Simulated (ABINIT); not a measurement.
# SnSe2 (P-3m1): G0W0 with and without spin-orbit coupling, part 2 of 2

Wanted: the effect of spin-orbit coupling on the quasiparticle gap of SnSe2 (P-3m1).

ABINIT 10.8.3; PBE and many-body steps on it, plane waves. Known limits of the many-body steps: not at the basis limit; screening head approximate; no spin-orbit coupling in some runs; coarse k mesh.

So far. Step 4 (Scalar-relativistic): The gap on the mesh goes from 1.10 eV to 1.65 eV, a correction of +0.55 eV. Step 5 (Empty states on the mesh, 3×3×2 mesh, 228 bands): On this mesh the gap is 1.056 eV.

### Step 7. With spin-orbit coupling

This step: G0W0 on PBE with spin-orbit coupling, plane waves, norm-conserving pseudopotentials.

The input, run.abi:

```
acell 3*1.0 Angstrom
rprim 
  3.810999999987 0.000000000003 0.000000000000
  -1.905499999996 3.300422813810 0.000000000000
  0.000000000000 0.000000000000 6.136000000000
ntypat 2
znucl 50 34
natom 3
typat 1 2 2
xred 
  0.000000000000 0.000000000000 0.000000000000
  0.333333333333 0.666666666667 0.249000000000
  0.666666666667 0.333333333333 0.751000000000
pp_dirpath "pseudos"
pseudos "Sn.upf, Se.upf"
ecut 48
nspinor 2
ngkpt 3 3 2
nshiftk 1
shiftk 0 0 0
kptopt 1
chksymbreak 0
istwfk *1
occopt 1
irdwfk 1
optdriver 4
nband 208
gwcalctyp 0
ecutsigx 48
symsigma 0
nkptgw 1
kptgw 
  0.0000000000 0.0000000000 0.0000000000
bdgw 
  67 74
ecuteps 4.4
irdscr 1
ppmodel 1
indata_prefix "in"
outdata_prefix "out"
tmpdata_prefix "tmp"
```

Run with:

```sh
$ OMP_NUM_THREADS=1 mpirun -n 4 abinit run.abi > log
```

Numbers of over 12 decimals in the logs are rounded to 6 here.

Output:

```text
.Version 10.8.3 of ABINIT. v10.8.2 released Aug 2026.

 Symmetries : space group P-3 m 1 (#164); Bravais hP (primitive hexag.)
[... echo of the input left out ...]
== DATASET  1 ==================================================================
-   mpi_nproc: 4, omp_nthreads: 1 (-1 if OMP is not activated)

--- !DatasetInfo
iteration_state: {dtset: 1, }
dimensions: {natom: 3, nkpt: 6, mband: 208, nsppol: 1, nspinor: 2, nspden: 1, mpw: 8305, }
cutoff_energies: {ecut:  48.0, pawecutdg:  -1.0, }
electrons: {nelect:   7.00000000E+01, charge:   0.00000000E+00, occopt:   1.00000000E+00, tsmear:   1.00000000E-02, }

 SIGMA: Calculation of the GW corrections

 Based on a program developped by R.W. Godby, V. Olevano, G. Onida, and L. Reining.
 Incorporated in ABINIT by V. Olevano, G.-M. Rignanese, and M. Torrent.
.Using double precision arithmetic ; gwpc =  8

[... cell and pseudopotentials left out ...]
--------------------------------------------------------------------------------

 ==== K-mesh for the wavefunctions ====
 Number of points in the irreducible wedge :     6
[... list of points left out ...]
 Together with 12 symmetry operations and time-reversal symmetry
 yields    18 points in the full Brillouin Zone.

 ==== Q-mesh for screening function ====
 Number of points in the irreducible wedge :     6
[... list of points left out ...]
 Together with 12 symmetry operations and time-reversal symmetry
 yields    18 points in the full Brillouin Zone.

 vcoul_init : cutoff-mode = AUXILIARY_FUNCTION
 q-points for optical limit:   1
     1)      0.000010    0.000020    0.000030
 setmesh: FFT mesh size selected  =    40x   40x   75
          total number of points  =       120000

 Number of electrons calculated from density =   70.0000; Expected =   70.0000
[...]
number of symmetry operations                      12
 number of k-points in BZ                           18
 number of q-points in BZ                           18
 number of frequencies for dSigma/dE                 9
 frequency step for dSigma/dE [eV]                0.25
 number of omega for Sigma on real axis              0
 max omega for Sigma on real axis  [eV]           0.00
 zcut for avoiding poles [eV]                     0.10

 EPSILON^-1 parameters (SCR file):
 dimension of the eps^-1 matrix on file            245
 dimension of the eps^-1 matrix used               245
 number of plane-waves for wavefunctions          8305
 number of bands                                   208
 number of q-points in IBZ                           6
 number of frequencies                               2
 number of real frequencies                          1
 number of imag frequencies                          1

 matrix elements of self-energy operator (all in [eV])

 Perturbative Calculation

--- !SelfEnergy_ee
iteration_state: {dtset: 1, }
kpoint     : [   0.000,    0.000,    0.000, ]
spin       : 1
KS_gap     :    1.056
QP_gap     :    1.599
Delta_QP_KS:    0.543
data: !SigmaeeData |
     Band     E0 <VxcDFT>   SigX SigC(E0)      Z dSigC/dE  Sig(E)    E-E0       E
       67   5.383 -14.559 -16.645   2.135   0.793  -0.262 -14.520   0.039   5.422
       68   5.383 -14.559 -16.645   2.135   0.793  -0.262 -14.520   0.039   5.422
       69   5.698 -14.640 -16.657   2.082   0.794  -0.259 -14.588   0.052   5.750
[...]
73   8.568 -11.586  -7.142  -3.905   0.817  -0.224 -11.145   0.440   9.009
       74   8.568 -11.586  -7.142  -3.905   0.817  -0.224 -11.145   0.440   9.009

== END DATASET(S) ==============================================================
================================================================================

 -outvars: echo values of variables after computation  --------
           etotal      0.0000000000E+00
            nband         208
             nkpt           6
          spgroup         164
 [... the other variables as echoed above ...]

 Calculation completed.
```

Elapsed: 67 s, on 4 MPI ranks of Arm Neoverse V1, shared host; peak memory 3 GiB; 4.5 min of CPU time.

Numbers from this step:

```
G0W0 gap on the points computed              : 1.599 eV
starting gap on the mesh                     : 1.056 eV
k of the valence top                         : 0, 0, 0
k of the conduction bottom                   : 0, 0, 0
Z at the valence top                         : 0.794
Z at the conduction bottom                   : 0.812
least direct G0W0 gap on the computed points : 1.599 eV
```

Against G0W0 in ABINIT (3×3×2 mesh, 104 bands, screening to 119.7 eV, Godby-Needs plasmon pole), the gap moves by −0.053 eV.

### Step 8. Side by side

Times are wall times on 4 MPI ranks of Arm Neoverse V1, shared host, good to a factor of about two. A run's time includes the screening step that it read.

| run | mesh | bands | screening cutoff (eV) | DFT gap (eV) | gap on the mesh (eV) | direct (eV) | ε∞ used | time |
| --- | --- | --- | --- | --- | --- | --- | --- | --- |
| scalar-relativistic | 3×3×2 | 104 | 119.7 | 1.100 | 1.652 | 1.652 | 22.69 | 31 s |
| with spin-orbit coupling | 3×3×2 | 208 | 119.7 | 1.056 | 1.599 | 1.599 | 23.58 | 4.5 min |

### Step 9. Outcome

```
scalar-relativistic      : 1.652 eV
with spin-orbit coupling : 1.599 eV
known limits             : not at the basis limit; screening head approximate; no spin-orbit coupling in some runs; coarse k mesh
```

**Reading.** With spin-orbit coupling: −0.053 eV against scalar-relativistic, −0.043 eV of it in the start. Against experiment, by with spin-orbit coupling: the gap of 1.60 eV lies +0.39 eV from the measured 1.21 ± 0.04 eV (electronic, 77.6 K, 2018); the gap of 1.60 eV lies +0.60 eV from the measured 1 eV (indirect, quoted 2018); the direct gap of 1.60 eV lies +0.39 eV from the measured 1.207 eV (exciton, 300 K, 2021). An exciton line or allowed optical edge lies below the quasiparticle gap by the binding energy; a forbidden edge can push the onset above it. These are gaps on the mesh, at modest bands and cutoff. The calculation has static nuclei and no excitons; a measured gap holds zero-point and thermal motion, which mostly lowers it. Bands and cutoff are finite, so the gap is not at the basis limit. The miss can reach some tenths of an eV and take either sign; the mesh is an error of its own. In the G0W0 runs levels were corrected at 1 k point alone, so a gap called «on the mesh» is the least over those, and an edge elsewhere would be missed. A denser mesh or path gives a starting gap of 0.82 eV: the GW mesh misses a band edge, so its gaps are not the fundamental one. The 3×3×2 mesh is coarse for this cell, which bears on the long-range parts of exchange and screening. The long-wavelength limit of the screening leaves out the non-local commutator, which shifts ε∞.

[Paths, hosts, dates, memory and timing lines, banners, echoed tables and standing remarks are left out of the program output.]

[Logs are printed without paths, hosts, clocks, repeated set-up lines and the standing remarks that a program may print on its own settings, such as how far it seeks lower states.]

[Runs of the session that timed out or met a known fault of the program may be left out.]

[Hosts, paths, dates, database ids (printed as entryN), source tags and the programs' standing remarks are cut or masked in the printed files.]

[G0W0 gaps are taken among the corrected bands and points alone; a level outside them can change the order at an edge.]

[Where the unnamed code stands beside ABINIT at settings called matched, ABINIT's density can come from a denser mesh and the files from another edition; pairs whose starting gaps differed by over 0.03 eV were left out, so agreement reads better than it is.]
